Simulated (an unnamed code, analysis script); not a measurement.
# GdFeN2: magnetic anisotropy by several levels

Which way do the moments of GdFeN2 point, and how firm is the answer?

Calculated with the unnamed code; PBEsol with U = 3.15 eV on Fe d and U = 4.2 eV on Gd f (ortho-atomic projectors), PAW set soft_1 (files made for PBE).

## 1. The starting structure

Symmetry: Amm2, No. 38, orthorhombic system. Conventional cell: a = 3.650 Å, b = 4.545 Å, c = 5.981 Å, α = 90.00°, β = 90.00°, γ = 90.00°. Nearest to Gd lie 8 N at 2.62 to 2.71 Å. Fe has 4 N at 1.94 to 1.98 Å nearest. Nearest to N lie 1 N at 1.41 Å and 2 Fe at 1.94 to 1.98 Å and 4 Gd at 2.62 to 2.71 Å. Invented: TbFeC2 (Amm2) with Gd for Tb, N for C. Farther neighbours and most contacts between anions are not listed.

The cell was made by swapping elements in a known structure type, so the compound is hypothetical in this form.

The cell of this run holds 4 atoms, 2 of them with a starting moment; values «a cell» refer to the cell of the run in question.

## 2. Two spin channels first

First a free collinear run, to see which state the typed moments lead to.

File input.yaml:

```yaml
crystal:
  lattice:
    - [3.649553, 0.0, 0.0]
    - [0.0, 2.272325, 2.990709]
    - [0.0, -2.272325, 2.990709]
  atoms:
    - { symbol: Gd, position: [0.0, 0.99161469, 0.99161469], spin: 7.0 }
    - { symbol: Fe, position: [0.5, 0.39157178, 0.39157178], spin: 4.0 }
    - { symbol: "N", position: [0.5, 0.54588072, 0.85593272] }
    - { symbol: "N", position: [0.5, 0.85593272, 0.54588072] }
magnetization:
  spin_polarized: true
kpoints:
  mp_grid: { grid: [4, 4, 4] }
hamiltonian:
  xc: pbesol
  hubbard:
    projectors: ortho-atomic
    sites:
      - { species: Fe, l: d, u_eff: 3.15 }
      - { species: Gd, l: f, u_eff: 4.2 }
  pseudopotentials: { kind: paw, paw: { folder: soft_1 }, xc_functional: pbe }
scf:
  occupations: { method: fermi_dirac, width: 0.02 }
  max_iter: 120
  convergence: { dr2_threshold: 1.0e-08 }
```

Run with:

```console
dft run input.yaml --threads 4 --pin off --max-ram 8192MiB --backend cpu --events-out ev --progress --plain --runs-dir out
```

Numbers of over 12 decimals in the logs are rounded to 6 here.

Log:

```text
Engine: dft, aarch64-unknown-linux-gnu
Pseudopotentials: kind: paw
Pseudopotential: Gd, paw, valence charge 18, recommended cutoff 420 eV (normal), soft_1/Gd.paw
Pseudopotential: Fe, paw, valence charge 16, recommended cutoff 420 eV (normal), soft_1/Fe.paw
Pseudopotential: N, paw, valence charge 5, recommended cutoff 420 eV (normal), soft_1/N.paw
Functional definition: PBEsol
  exchange = pbesol_x
  correlation = pbesol_c
Crystal: 4 atoms, lattice volume = 49.604 Å³
Basis set: ecut = 420 eV, 975 PW (Γ)
Bands: 33, of which v1, the nominal top of the filled ones, is band 22 counted from 1 (21 counted from 0)
Symmetry: 4 space group operations
Space group: Amm2 (ITA 38), of the structure as read, at distance tolerance 3.7e-5 Å
Magnetic group: BNS 38.187 (UNI 285), of the structure as read, at distance tolerance 3.7e-5 Å
k-points: 21 of 64 (time reversal used)
Non-local potential: Gd, projectors of the file, l = 0: 3, l = 1: 2, l = 2: 2, l = 3: 3
Non-local potential: Fe, projectors of the file, l = 0: 3, l = 1: 2, l = 2: 3, l = 3: 1
Non-local potential: N, projectors of the file, l = 0: 2, l = 1: 2, l = 2: 1
PAW form: soft (Blöchl's): semilocal exchange-correlation on the pseudo side does not see the compensation charge
PAW frozen core: Gd, regenerated for the run's functional, and the local potential with it (the file was generated under x = pbe(κ = 0.804, μ = 0.219515), c = pbe(β = 0.066725))
PAW frozen core: Fe, regenerated for the run's functional, and the local potential with it (the file was generated under x = pbe(κ = 0.804, μ = 0.219515), c = pbe(β = 0.066725))
PAW frozen core: N, regenerated for the run's functional, and the local potential with it (the file was generated under x = pbe(κ = 0.804, μ = 0.219515), c = pbe(β = 0.066725))
PAW one-centre angular grid: Gd, 590 points (default); XC on 64 Gauss nodes
PAW one-centre angular grid: Fe, 590 points (default); XC on 64 Gauss nodes
PAW one-centre angular grid: N, 110 points (default); XC on 64 Gauss nodes
Initial density: superposition of atomic densities (chi_scale 0.1, normalization cell, long waves kept (reshape's long-wave potential 0.00 eV rms))
Starting moments: Σ|m| = 11 μB on 2 of 4 sites
Initial wavefunctions: pseudopotential atomic-orbital guess
Functional: x = pbesol(κ = 0.804, μ = 0.123457), c = pbesol(β = 0.046)
SCF iter   1: F=—  HF=-14432.882964 eV  |F-HF|=—  |Δ(HF+E_count)|=         —  Δρ=5.36e-2 (↑5.35e-2 ↓5.36e-2)  dr2=4.62e0  dr2_m=5.62e-1  M=10.021 μB ∫|m|=10.184 μB  β_m=0.30  ethr=3.10e-3  ⟨swp⟩=5.5  Hψ=4925  notcnv=0
Mixer restart at iter 1: flushing history
preconditioner: auto → Kerker (q_TF=auto, 2.674 Å⁻¹)  [metal: Δε(μ)=0.011 eV  Ē_g=12.242 eV  σ=0.020 eV  W_gap=0.13  n_scr=16 (ndim 8)  ℏωp=30.7 eV  f_vac=0.000  D(μ)=5.52/eV (n_scr^D=74)]
spin=Collinear: Kerker preconditioning applied to the charge; magnetization (m = ρ↑ − ρ↓) channel mixes plain (no charge-response kernel on spin).
SCF iter   2: F=—  HF=-14432.387632 eV  |F-HF|=—  |Δ(HF+E_count)|=   4.95e-1  Δρ=3.91e-2 (↑3.58e-2 ↓3.91e-2)  dr2=1.53e0  dr2_m=3.62e-1  M=9.978 μB ∫|m|=10.143 μB  β_m=0.55  ethr=3.10e-3  ⟨swp⟩=2.8  Hψ=2257  notcnv=0  defer=84
SCF iter   3: F=—  HF=-14432.603173 eV  |F-HF|=—  |Δ(HF+E_count)|=   2.16e-1  Δρ=4.32e-2 (↑1.78e-2 ↓4.32e-2)  dr2=6.91e-1  dr2_m=3.79e-1  M=9.435 μB ∫|m|=9.752 μB  β_m=0.77  ethr=3.10e-3  ⟨swp⟩=2.9  Hψ=2514  notcnv=0  defer=84
SCF iter   4: F=—  HF=-14432.879190 eV  |F-HF|=—  |Δ(HF+E_count)|=   2.76e-1  Δρ=2.83e-2 (↑2.83e-2 ↓1.64e-2)  dr2=1.59e-1  dr2_m=1.74e-1  M=9.235 μB ∫|m|=9.656 μB  β_m=0.89  ethr=1.57e-3  ⟨swp⟩=2.7  Hψ=2485  notcnv=0  defer=81
SCF iter   5: F=—  HF=-14433.598902 eV  |F-HF|=—  |Δ(HF+E_count)|=         —  Δρ=5.09e-2 (↑3.19e-2 ↓5.09e-2)  dr2=3.01e-1  dr2_m=6.98e-1  M=8.561 μB ∫|m|=9.031 μB  β_m=1.00  ethr=3.61e-4  ⟨swp⟩=3.0  Hψ=3218  notcnv=0  defer=83
Mixer restart at iter 5: flushing history
SCF iter   6: F=—  HF=-14433.309779 eV  |F-HF|=—  |Δ(HF+E_count)|=   2.89e-1  Δρ=3.15e-2 (↑3.15e-2 ↓2.00e-2)  dr2=9.57e-1  dr2_m=1.84e-2  M=8.562 μB ∫|m|=9.005 μB  β_m=0.89  ethr=1.14e-4  ⟨swp⟩=4.0  Hψ=3772  notcnv=0  defer=91
SCF iter   7: F=—  HF=-14434.619523 eV  |F-HF|=—  |Δ(HF+E_count)|=    1.31e0  Δρ=1.07e-1 (↑7.04e-2 ↓1.07e-1)  dr2=1.43e1  dr2_m=2.26e-1  M=8.117 μB ∫|m|=8.587 μB  β_m=0.37  ethr=1.14e-4  ⟨swp⟩=4.2  Hψ=4368  notcnv=0  defer=92  recentre
SCF iter   8: F=—  HF=-14433.157161 eV  |F-HF|=—  |Δ(HF+E_count)|=    1.46e0  Δρ=1.17e-2 (↑1.17e-2 ↓7.76e-3)  dr2=1.17e-1  dr2_m=2.78e-3  M=8.562 μB ∫|m|=8.987 μB  β_m=0.54  ethr=1.14e-4  ⟨swp⟩=4.5  Hψ=4208  notcnv=0  defer=93
[...]
SCF 1 converged in 47 iterations: F = -14433.163369 eV  dr2 = 7.39e-9
  greatest PAW one-centre occupation: 1.001 electrons in one spin orbital (limit 2), on the Fe atom at site 1 (counted from 0), in its partial waves of l = 1
Initial density: read from a saved state, or passed on in memory by an earlier SCF of this step, an earlier step, the calling program or the single point that the run made first
Starting moments: Σ|m| = 11 μB on 2 of 4 sites; this step starts from the density that it was given
Initial wavefunctions: those read from a saved state, or passed on in memory by an earlier step or the calling program
[...]
an SCF towards Hund's moment on open shells that bore less, with the run's symmetry operations kept, reached no lower state that the run goes on to. This is no proof of a minimum
[...]
spin=Collinear: Kerker preconditioning applied to the charge; magnetization (m = ρ↑ − ρ↓) channel mixes plain (no charge-response kernel on spin).
[...]
preconditioner: auto → none  [insulator: Δε(μ)=0.058 eV  Ē_g=12.947 eV  σ=0.020 eV  W_gap=0.62  n_scr=16 (ndim 8)  ℏωp=30.7 eV  f_vac=0.000  D(μ)=1.76/eV (n_scr^D=16)  ε∞_Penn≈6.6]
[...]
an SCF towards Hund's moment on open shells that bore less, with the run's symmetry operations kept, reached no lower state that the run goes on to. This is no proof of a minimum
[...]
spin=Collinear: Kerker preconditioning applied to the charge; magnetization (m = ρ↑ − ρ↓) channel mixes plain (no charge-response kernel on spin).
[...]
preconditioner: auto → none  [insulator: Δε(μ)=0.048 eV  Ē_g=12.360 eV  σ=0.020 eV  W_gap=0.53  n_scr=16 (ndim 8)  ℏωp=30.7 eV  f_vac=0.000  D(μ)=2.79/eV (n_scr^D=22)  ε∞_Penn≈7.2]
[...]
an SCF towards Hund's moment on open shells that bore less, with the run's symmetry operations kept, reached no lower state that the run goes on to. This is no proof of a minimum
Symmetry: 1 space group operations
k-points: 36 of 64 (time reversal used)
[...]
spin=Collinear: Kerker preconditioning applied to the charge; magnetization (m = ρ↑ − ρ↓) channel mixes plain (no charge-response kernel on spin).
[...]
SCF iter  15: F=—  HF=-14433.128668 eV  |F-HF|=—  |Δ(HF+E_count)|=   6.51e-6  Δρ=8.25e-5 (↑8.25e-5 ↓4.18e-5)  dr2=3.39e-6  dr2_m=1.31e-6  M=8.563 μB ∫|m|=8.994 μB  β_m=0.92  ethr=2.22e-7  ⟨swp⟩=1.8  Hψ=2946  notcnv=0  defer=156
SCF iter  16: F=—  HF=-14433.128669 eV  |F-HF|=—  |Δ(HF+E_count)|=   1.75e-6  Δρ=3.45e-5 (↑1.57e-5 ↓3.45e-5)  dr2=1.05e-6  dr2_m=9.08e-8  M=8.563 μB ∫|m|=8.995 μB  β_m=0.96  ethr=7.70e-9  ⟨swp⟩=2.2  Hψ=3234  notcnv=0  defer=156
SCF iter  17: F=—  HF=-14433.128669 eV  |F-HF|=—  |Δ(HF+E_count)|=   1.31e-8  Δρ=1.71e-5 (↑1.71e-5 ↓1.23e-5)  dr2=4.10e-7  dr2_m=4.60e-9  M=8.563 μB ∫|m|=8.995 μB  β_m=0.97  ethr=2.38e-9  ⟨swp⟩=2.1  Hψ=3111  notcnv=0  defer=156
SCF iter  18: F=—  HF=-14433.128669 eV  |F-HF|=—  |Δ(HF+E_count)|=   3.54e-8  Δρ=4.01e-6 (↑4.01e-6 ↓1.78e-6)  dr2=1.44e-8  dr2_m=1.11e-9  M=8.563 μB ∫|m|=8.995 μB  β_m=0.98  ethr=9.31e-10  ⟨swp⟩=1.1  Hψ=2385  notcnv=0  defer=156
SCF iter  19: F=-14433.128669 eV  HF=-14433.128669 eV  |F-HF|=5.18e-10  |Δ(HF+E_count)|=  3.77e-10  Δρ=9.20e-7 (↑9.20e-7 ↓8.57e-7)  dr2=8.38e-10  dr2_m=1.52e-10  M=8.563 μB ∫|m|=8.995 μB  ethr=2.27e-11  ⟨swp⟩=1.8  Hψ=5471  notcnv=0
SCF 2 converged in 19 iterations: F = -14433.128669 eV  dr2 = 8.38e-10
  greatest PAW one-centre occupation: 1.002 electrons in one spin orbital (limit 2), on the Fe atom at site 1 (counted from 0), in its partial waves of l = 1
an SCF from ferromagnetic starting moments (7.00, 4.00, 0.00, 0.00 Bohr magnetons, atom by atom) closed no lower than the state that the run had reached (+34.70 meV in free energy), which stands; the SCF set out from the atoms and, under a Hubbard term, can stand on another filling of the shells than the run's state, so that by this SCF it is not known whether that order lies lower
Symmetry: 2 space group operations
k-points: 30 of 64 (time reversal used)
iter 1 solved again at ethr=2.27e-11 eV; its pass at ethr=2.27e-6 eV (dr2=4.74e-8 eV) is discarded
SCF iter   1: F=—  HF=-14433.163369 eV  |F-HF|=—  |Δ(HF+E_count)|=         —  Δρ=3.45e-6 (↑3.45e-6 ↓2.24e-6)  dr2=7.45e-9  dr2_m=1.71e-9  M=5.950 μB ∫|m|=8.565 μB  ethr=2.27e-11  ⟨swp⟩=2.0  Hψ=20088  notcnv=0
spin=Collinear: Kerker preconditioning applied to the charge; magnetization (m = ρ↑ − ρ↓) channel mixes plain (no charge-response kernel on spin).
SCF iter   2: F=—  HF=-14433.161619 eV  |F-HF|=—  |Δ(HF+E_count)|=   1.75e-3  Δρ=1.12e-3 (↑1.12e-3 ↓8.32e-4)  dr2=1.84e-3  dr2_m=6.71e-5  M=5.943 μB ∫|m|=8.572 μB  ethr=2.27e-6  ⟨swp⟩=1.3  Hψ=8207  notcnv=0
SCF iter   3: F=—  HF=-14433.163357 eV  |F-HF|=—  |Δ(HF+E_count)|=   1.74e-3  Δρ=7.50e-5 (↑6.48e-5 ↓7.50e-5)  dr2=6.62e-6  dr2_m=1.88e-7  M=5.950 μB ∫|m|=8.565 μB  ethr=2.27e-6  ⟨swp⟩=1.0  Hψ=4576  notcnv=0
SCF iter   4: F=-14433.163369 eV  HF=-14433.163369 eV  |F-HF|=1.73e-10  |Δ(HF+E_count)|=   1.22e-5  Δρ=2.91e-6 (↑2.91e-6 ↓1.03e-6)  dr2=3.81e-9  dr2_m=1.10e-9  M=5.950 μB ∫|m|=8.565 μB  ethr=2.27e-11  ⟨swp⟩=2.1  Hψ=5209  notcnv=0
SCF 3 converged in 4 iterations: F = -14433.163369 eV  dr2 = 3.81e-9
an SCF along what the orbitals of the run's state read of its open shells (or to have them read: on a GPU, or by another smearing), with 2 of the crystal's symmetry operations given up (30 k-points in place of 21), reached no lower state that the run goes on to. This is no proof of a minimum
SCF converged after 47 iterations
Magnetization: 5.9503 μB (24.9752 up, 19.0248 down)
Absolute magnetization: 8.5674 μB (∫|ρ↑−ρ↓|, with the PAW one-centre terms)
Spin contamination: 1.1278 ħ² per cell (⟨S²⟩ above its minimum at these occupations)
Per-site moments (μB) at R_I (Å): [(6.985820, 1.079598), (-1.076041, 0.799715), (-0.021906, 0.581245), (-0.021906, 0.581245)]
Free energy (F): -14433.163369 eV
Harris-Foulkes:  -14433.163369 eV  (|F-HF|=3.69e-9)
Internal energy: -14433.162376 eV  (E = F + TS)
E sigma→0 (E₀):  -14433.162873 eV
Entropy (-TS):   -0.000993 eV (-0.248 meV/atom)
Fermi energy:    16.237647 eV
--- Per-component energies (eV) ---
  E_band       = -198.504684
  E_kinetic    = 945.597544
  E_local      = -4772.111381  (includes V_loc(G=0)·N_el)
  E_nonlocal   = 817.087257
  E_hartree    = 1965.071046
  E_xc         = -442.068499
  E_vxc        = -508.059195  (∫ρ·V_xc dr)
  E_hubbard    = 2.482924  (on-site DFT+U / exact-exchange correction)
  E_vhub       = -20.793127  (the Hubbard potential's part of the band-sum identity)
  E_paw        = -8003.104993  (= ΣΔE_a)
  E_vpaw       = -590.374141  (= ΣTr[D̂ρ^β])
  E_aug_tail   = 0.000677  (compensation charges beyond the density's cutoff)
  E_ewald      = -4947.014392
  E_core_change = 0.897441  (= ΣΔE_core)
  E_smearing   = -0.000993  (= −TS)
  E_closure    = 0.000000  (closes the sum)
  Σ components = -14433.163369   (vs F -14433.163369, Δ=0.00e0)
Occupation matrices written to <dir>
```

Wall time 37 s (4 threads of Arm Neoverse V2, shared host); peak memory 0.6 GiB.

Reading the cycles: dr2 is the Hartree energy of the density residual (eV), the measure of convergence; HF is the Harris–Foulkes estimate of the energy, which meets the free energy F at convergence.

Spin moment in the atom's sphere by atom:

```
atom  spin moment in the atom's sphere (μB)
 Gd1                                   6.99
 Fe2                                  -1.08
  N3                                  -0.02
  N4                                  -0.02
```

Tables count atoms from 1; parts of the log count from 0.

The run ends ferromagnetic on the main sites, with smaller opposed moments on others, with a net moment of 5.95 μB a cell. With one Gd atom carrying the moment, parallel order of its images is forced by the cell, not found.

## 3. Mesh refined

Levels at the Fermi energy are partly filled, so moments and energy differences can hang on the k-mesh, and the state is solved again on a denser one.

input.yaml, the sections that differ from step 2:

```yaml
crystal:
  lattice:
    - [3.649553, 0.0, 0.0]
    - [0.0, 2.272325, 2.990709]
    - [0.0, -2.272325, 2.990709]
  atoms:
    - { symbol: Gd, position: [0.0, 0.99161469, 0.99161469], spin: 6.99 }
    - { symbol: Fe, position: [0.5, 0.39157178, 0.39157178] }
    - { symbol: "N", position: [0.5, 0.54588072, 0.85593272] }
    - { symbol: "N", position: [0.5, 0.85593272, 0.54588072] }
kpoints:
  mp_grid: { grid: [11, 11, 11] }
basis:
  ecutwfc: 420.0
checkpoint:
  read: start
  write: ck
  compress: false
  write_wavefunctions: false
  write_every: 100000
# magnetization, hamiltonian, scf: as in step 2
```

Log:

```text
[...]
Absolute magnetization: 8.9415 μB (∫|ρ↑−ρ↓|, with the PAW one-centre terms)
[...]
Per-site moments (μB) at R_I (Å): [(6.997571, 1.079598), (-1.349914, 0.799715), (-0.018461, 0.581245), (-0.018461, 0.581245)]
Free energy (F): -14433.168734 eV
[...]
Internal energy: -14433.167351 eV  (E = F + TS)
E sigma→0 (E₀):  -14433.168043 eV
Entropy (-TS):   -0.001382 eV (-0.346 meV/atom)
Fermi energy:    16.196306 eV
[...]
Occupation matrices written to <dir>
[key lines of the parts left out:]
SCF converged after 51 iterations
Magnetization: 5.7143 μB (24.8571 up, 19.1429 down)
```

It took 4.1 min on 4 threads; peak memory 3.3 GiB.

Spin moment in the atom's sphere by atom:

```
atom  spin moment in the atom's sphere (μB)
 Gd1                                   7.00
 Fe2                                  -1.35
  N3                                  -0.02
  N4                                  -0.02
```

The run ends ferromagnetic on the main sites, with smaller opposed moments on others, with a net moment of 5.71 μB a cell, against 5.95 μB on the first mesh.

The folder named start holds the saved collinear state.

[end of part 1 of 3]

[Logs and program files are shortened in this print: banners, set-up blocks, solver, clock and traceback lines can be left out without a mark of their own.]

[Logs are printed without paths, hosts, clocks, repeated set-up lines and the standing remarks that a program may print on its own settings, such as how far it seeks lower states.]

[Hosts, paths, dates, database ids (printed as entryN), source tags and the programs' standing remarks are cut or masked in the printed files.]
